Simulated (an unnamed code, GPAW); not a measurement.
## Optical response of a layer of CdF2 (model structure)

Wanted: the polarisability per area and the absorbance of a CdF2 (model structure) sheet. The cell was made here by substitution or stacking, whether or not such a phase is known. The cell is first relaxed with the unnamed code.

Method: DFT, LDA, plane-wave PAW (GPAW data sets), scalar-relativistic, RPA, optical limit, in GPAW 26.7.0.

This is a report of a sequence of runs, with most program output left out.

**1. The starting structure**

The cell holds 3 atoms: 1 Cd and 2 F. Its edges and angles: a = 3.157 Å, b = 3.155 Å, c = 28.128 Å, α = 90.0°, β = 90.0°, γ = 89.9°. All Cl replaced by F in a single layer of CdCl2. Vacuum lies along c. The height across the vacuum is the one that the program set for its solve, not the one typed.

**2. Relaxation**

Spectra hang on bond lengths, so the cell is first brought to its minimum.

This step: DFT, LDA, plane-wave PAW, default files, scalar-relativistic, relaxation (unnamed code).

File input.yaml:

```yaml
crystal:
  lattice:
    - [3.15743456, 0.0, 0.0]
    - [0.00502785, 3.15497897, 0.0]
    - [0.0, 0.0, 18.82076046]
  atoms:
    - { symbol: Cd, position: [0.00858746, 0.49800599, 0.50009281] }
    - { symbol: F, position: [0.0, 0.0, 0.44250487] }
    - { symbol: F, position: [0.50758646, 0.51474692, 0.55749513] }
  periodic: [true, true, false]
kpoints:
  mp_grid: { grid: [7, 7, 1] }
scf:
  occupations: { method: fermi_dirac, width: 0.05 }
hamiltonian:
  xc: lda
output:
  forces: true
  stress: true
  write_density: true
  write_potential: true
  elf: true
  volumetric_format: npy
relax:
  f_tol: 0.02
  max_steps: 50
  cell: {}
```

Started as:

```sh
> dft run input.yaml --threads 1 --pin off --max-ram 4096MiB --backend cpu --events-out ev --progress --plain --runs-dir out
```

Wall time 6.1 min (1 thread of Arm Neoverse V1, shared host); peak memory 0.49 GiB.

With the open boundary the program solves in a cell lengthened to 28.1 Å along the normal; volumes below are of that cell.

The steps of the relaxation (22 of 32):

| step | energy less that of the first step (eV) | largest force component (eV/Å) | volume (Å³) |
| --- | --- | --- | --- |
| 1 | 0.0000 | 3.5335 | 280.21 |
| 2 | -0.9026 | 0.8935 | 308.08 |
| 4 | -1.0062 | 0.1680 | 332.57 |
| 5 | -1.0160 | 0.1188 | 331.91 |
| 7 | -1.0416 | 0.5135 | 315.36 |
| 8 | -1.0774 | 0.1505 | 315.28 |
| 10 | -1.1739 | 0.3097 | 296.30 |
| 11 | -1.2916 | 0.4252 | 279.37 |
| 13 | -1.3682 | 0.6364 | 245.49 |
| 14 | -1.4910 | 0.2944 | 261.90 |
| 16 | -1.6304 | 0.0733 | 265.26 |
| 17 | -1.6446 | 0.0087 | 266.58 |
| 19 | -1.6453 | 0.0071 | 265.86 |
| 20* | -1.7694 | 0.0116 | 265.86 |
| 22 | -1.8843 | 0.0412 | 279.97 |
| 23 | -1.8865 | 0.0241 | 281.56 |
| 25 | -1.8868 | 0.0002 | 281.46 |
| 26 | -1.8868 | 0.0001 | 281.48 |
| 28 | -1.9376 | 0.0040 | 285.25 |
| 29 | -1.9375 | 0.0034 | 287.87 |
| 31 | -1.9440 | 0.0045 | 288.25 |
| 32* | -1.9442 | 0.0046 | 288.25 |

Relaxation steps marked * repeat the geometry before them on a plane-wave basis chosen anew for their cell, so energy and pressure can jump there. Other such steps can lie between the rows shown. Relaxation steps 7, 13 were tried and not accepted.

| cell as run | before | after | change |
| --- | --- | --- | --- |
| a (Å) | 3.157 | 3.439 | +8.9 % |
| b (Å) | 3.155 | 3.439 | +9.0 % |
| γ (°) | 89.91 | 60.06 | -33.2 % |

The atoms that moved most (Å, along periodic axes as changes of fractional coordinates times the final cell, across vacuum about the mean position):

| atom | dx | dy | dz | length |
| --- | --- | --- | --- | --- |
| F2 | -0.532 | -0.128 | 0.110 | 0.558 |
| Cd1 | 0.400 | -0.388 | -0.001 | 0.558 |
| F3 | 0.131 | 0.516 | -0.109 | 0.544 |

The relaxed structure:

```cif
data_structure
_symmetry_space_group_name_H-M 'P 1'
_symmetry_Int_Tables_number 1
_cell_length_a 3.4388
_cell_length_b 3.4389
_cell_length_c 28.1284
_cell_angle_alpha 90.000
_cell_angle_beta 90.000
_cell_angle_gamma 60.059
_cell_volume 288.25
loop_
_atom_site_label
_atom_site_type_symbol
_atom_site_fract_x
_atom_site_fract_y
_atom_site_fract_z
_atom_site_occupancy
Cd1 Cd 0.17210 0.33757 0.33457 1
F2 F 0.83880 0.00442 0.29999 1
F3 F 0.50527 0.67077 0.36915 1
```

The relaxation ends with a largest force component of 0.0046 eV/Å.

**3. Ground state**

First the ground state: is it a metal or has it a gap?

This step: DFT, LDA, plane-wave PAW (GPAW data sets), scalar-relativistic, ground state (GPAW 26.7.0).

The cell differs from the one that the last finished run ended in (c 28.128 → 18.821 Å).

File gs.py:

```python
from ase import Atoms
from ase.dft.bandgap import bandgap
from gpaw import GPAW, PW, FermiDirac

atoms = Atoms(['Cd', 'F', 'F'],
              cell=[[3.322754250696, 0.886006940330, 0.000000000000],
                    [0.890635283611, 3.321516656652, 0.000000000000],
                    [0.000000000000, 0.000000000000, 18.820760460000]],
              scaled_positions=[[0.172100299300, 0.337566692400, 0.500000000000],
                                [0.838895639375, 0.004362032475, 0.448319418200],
                                [0.505304959225, 0.670771352325, 0.551680581800]],
              pbc=[True, True, False])
atoms.calc = GPAW(mode=PW(400), xc='LDA', kpts={'size': (8, 8, 1), 'gamma': True},
                  occupations=FermiDirac(0.05), maxiter=150, txt='gs.txt')
print('energy (eV)', atoms.get_potential_energy())
print('Fermi level (eV)', atoms.calc.get_fermi_level())
print('valence electrons', atoms.calc.get_number_of_electrons())
print('gap (eV)', bandgap(atoms.calc, output=None)[0])
print('direct gap (eV)', bandgap(atoms.calc, direct=True, output=None)[0])
atoms.calc.write('gs.gpw')
```

Started as:

```sh
> OMP_NUM_THREADS=1 python gs.py
```

Read-outs, printed or worked out from the files:

```
energy                 : -10.06 eV
Fermi energy           : -5.160 eV
gap on the k-mesh      : 3.724 eV
direct gap on the mesh : 3.724 eV
electrons              : 26
```

There is a gap, 3.72 eV on this mesh (points off the mesh can give less), so no carriers' term is needed.

**4. Bands for the response**

At the fixed density, many empty bands are solved on the mesh of the response, since the spectrum sums over them.

This step: DFT, LDA, plane-wave PAW (GPAW data sets), scalar-relativistic, bands at fixed density (GPAW 26.7.0).

File nscf.py:

```python
from ase.dft.bandgap import bandgap
from gpaw import GPAW, FermiDirac

calc = GPAW('gs.gpw').fixed_density(kpts={'size': (24, 24, 1), 'gamma': True}, nbands=54, convergence={'bands': 48},
                                    occupations=FermiDirac(0.001), txt='nscf.txt')
print('gap (eV)', bandgap(calc, output=None)[0])
print('direct gap (eV)', bandgap(calc, direct=True, output=None)[0])
print('top band over the Fermi level (eV)', min(calc.get_eigenvalues(kpt=k)[47] for k in range(len(calc.get_ibz_k_points()))) - calc.get_fermi_level())
calc.write('full.gpw', mode='all')
```

Started as:

```sh
> OMP_NUM_THREADS=1 python nscf.py
```

**5. Dielectric function, RPA**

Transitions between filled and empty bands, summed over the zone, give the optical response, so mesh, band count and broadening shape it.

The induced potential is part of this response.

This step: DFT, LDA, plane-wave PAW (GPAW data sets), scalar-relativistic, RPA, optical limit (GPAW 26.7.0).

File df.py:

```python
from gpaw.response.df import DielectricFunction

df = DielectricFunction('full.gpw', frequencies={'type': 'nonlinear', 'domega0': 0.03, 'omega2': 8},
                        ecut=50,
                        eta=0.2,
                        nbands=48,
                        truncation='2D',
                        txt='df.txt')
for direction in ['x', 'y', 'z']:
    df.get_polarizability(xc='RPA', direction=direction, filename=f'df_{direction}.csv')
```

Started as:

```sh
> OMP_NUM_THREADS=1 python df.py
```

Read-outs, printed or worked out from the files:

| Quantity | Value |
| --- | --- |
| static polarisability along x | 0.5167 Å |
| strongest absorbance peak | 15.32 eV |
| peak absorbance | 5.777 % |

The absorbance of the free sheet, E ∥ x or y has structure finer than the step of the table below, so its rows give means over 1 eV, whole bins alone (the curve runs from 0 to 22.3 eV). Peaks (eV: height): 9.5: 5.19, 12.8: 4.37, 15.3: 5.77.

Values under the direct gap are tails of Lorentzian lines. Absorbance of the free sheet, E ∥ x or y against photon energy; means over each step:

| photon energy (eV) | absorbance of the free sheet, E ∥ x or y (%) |
| --- | --- |
| 1 | 0.00207 |
| 2 | 0.00911 |
| 3 | 0.0291 |
| 4 | 0.148 |
| 5 | 0.765 |
| 6 | 2.17 |
| 7 | 2.43 |
| 8 | 2.58 |
| 9 | 3.45 |
| 10 | 4.69 |
| 11 | 2.88 |
| 12 | 3.28 |
| 13 | 4.02 |
| 14 | 3.91 |
| 15 | 4.81 |
| 16 | 4.89 |
| 17 | 3.78 |
| 18 | 3.16 |
| 19 | 3.04 |
| 20 | 3.16 |
| 21 | 3.06 |

The Im polarisability per area has structure finer than the step of the table below, so its rows give means over 0.5 eV, whole bins alone (the curve runs from 0 to 22.3 eV). Peaks (eV: height): E ∥ x or y 7.32: 0.607, 9.55: 0.901, 12.83: 0.559, 15.34: 0.627; E ∥ z 11.25: 0.108.

Values under the direct gap are tails of Lorentzian lines. The Im polarisability per area by photon energy; means over each step:

| photon energy (eV) | E ∥ x or y (Å) | E ∥ z (Å) |
| --- | --- | --- |
| 0.5 | 0.00142 | 1.5e-4 |
| 1.0 | 0.00294 | 3.0e-4 |
| 1.5 | 0.00469 | 4.7e-4 |
| 2.0 | 0.00685 | 6.7e-4 |
| 2.5 | 0.00979 | 9.0e-4 |
| 3.0 | 0.0143 | 0.00121 |
| 3.5 | 0.0241 | 0.00166 |
| 4.0 | 0.0543 | 0.00246 |
| 4.5 | 0.103 | 0.00451 |
| 5.0 | 0.197 | 0.0146 |
| 5.5 | 0.513 | 0.0311 |
| 6.0 | 0.591 | 0.0386 |
| 6.5 | 0.538 | 0.0419 |
| 7.0 | 0.556 | 0.0425 |
| 7.5 | 0.581 | 0.0414 |
| 8.0 | 0.517 | 0.0370 |
| 8.5 | 0.490 | 0.0286 |
| 9.0 | 0.584 | 0.0282 |
| 9.5 | 0.854 | 0.0362 |
| 10.0 | 0.805 | 0.0601 |
| 10.5 | 0.563 | 0.0683 |
| 11.0 | 0.415 | 0.0934 |
| 11.5 | 0.384 | 0.0892 |
| 12.0 | 0.452 | 0.0587 |
| 12.5 | 0.493 | 0.0777 |
| 13.0 | 0.513 | 0.0837 |
| 13.5 | 0.495 | 0.0836 |
| 14.0 | 0.444 | 0.0912 |
| 14.5 | 0.437 | 0.0898 |
| 15.0 | 0.530 | 0.0923 |
| 15.5 | 0.584 | 0.110 |
| 16.0 | 0.508 | 0.141 |
| 16.5 | 0.435 | 0.168 |
| 17.0 | 0.364 | 0.173 |
| 17.5 | 0.305 | 0.165 |
| 18.0 | 0.286 | 0.197 |
| 18.5 | 0.266 | 0.214 |
| 19.0 | 0.257 | 0.209 |
| 19.5 | 0.261 | 0.188 |
| 20.0 | 0.261 | 0.209 |
| 20.5 | 0.233 | 0.245 |
| 21.0 | 0.235 | 0.257 |
| 21.5 | 0.250 | 0.251 |
| 22.0 | 0.241 | 0.260 |

The Re polarisability per area by photon energy:

| photon energy (eV) | E ∥ x or y (Å) | E ∥ z (Å) |
| --- | --- | --- |
| 0 | 0.517 | 0.167 |
| 1 | 0.524 | 0.167 |
| 2 | 0.547 | 0.170 |
| 3 | 0.597 | 0.174 |
| 4 | 0.701 | 0.183 |
| 5 | 0.880 | 0.203 |
| 6 | 0.626 | 0.192 |
| 7 | 0.527 | 0.182 |
| 8 | 0.368 | 0.176 |
| 9 | 0.514 | 0.197 |
| 10 | 0.0384 | 0.218 |
| 11 | -0.00825 | 0.215 |
| 12 | 0.139 | 0.186 |
| 13 | 0.0252 | 0.190 |
| 14 | -0.00368 | 0.209 |
| 15 | 0.0927 | 0.226 |
| 16 | -0.148 | 0.245 |
| 17 | -0.219 | 0.203 |
| 18 | -0.169 | 0.226 |
| 19 | -0.138 | 0.171 |
| 20 | -0.142 | 0.210 |
| 21 | -0.114 | 0.168 |
| 22 | -0.148 | 0.172 |

**6. Results**

| Item | Value |
| --- | --- |
| static polarisability along x | 0.517 Å |
| strongest absorbance peak | 15.3 eV |
| peak absorbance | 5.78 % |

**Reading.** At this level (LDA, RPA) the CdF2 sheet has a static in-plane polarisability of 0.52 Å and absorbs 0.0 % of green light at normal incidence. In the base run the highest peak of the absorbance is 5.8 % of normally incident light, at 15.32 eV (E ∥ x, up to 22 eV). On the mesh the gap is 3.72 eV and the least direct gap 3.72 eV. Excitons and phonon-assisted transitions are missing; LDA gaps are as a rule too small, which pulls the onset down and the polarisability up. The sum runs over mesh points, so small or evenly spaced maxima can still be ripples of the mesh. The curves end at 22 eV, about where the summed bands run out. GPAW gives the polarisability directly, with the Coulomb interaction cut off across the sheet. In this version of GPAW the matrix elements of the optical limit are incomplete, which can lower ε − 1 by up to a tenth where first-row anions or d states rule, and shift it by more in d metals. Besides steps told in other documents, this task had 1 step that ran out of time; those not told in a step above aren't shown.

[Machine, clock and banner lines and Python warnings are left out of the logs.]

[Logs are printed without paths, hosts, clocks, repeated set-up lines and the standing remarks that a program may print on its own settings, such as how far it seeks lower states.]

[Hosts, paths, dates, database ids (printed as entryN), source tags and the programs' standing remarks are cut or masked in the printed files.]
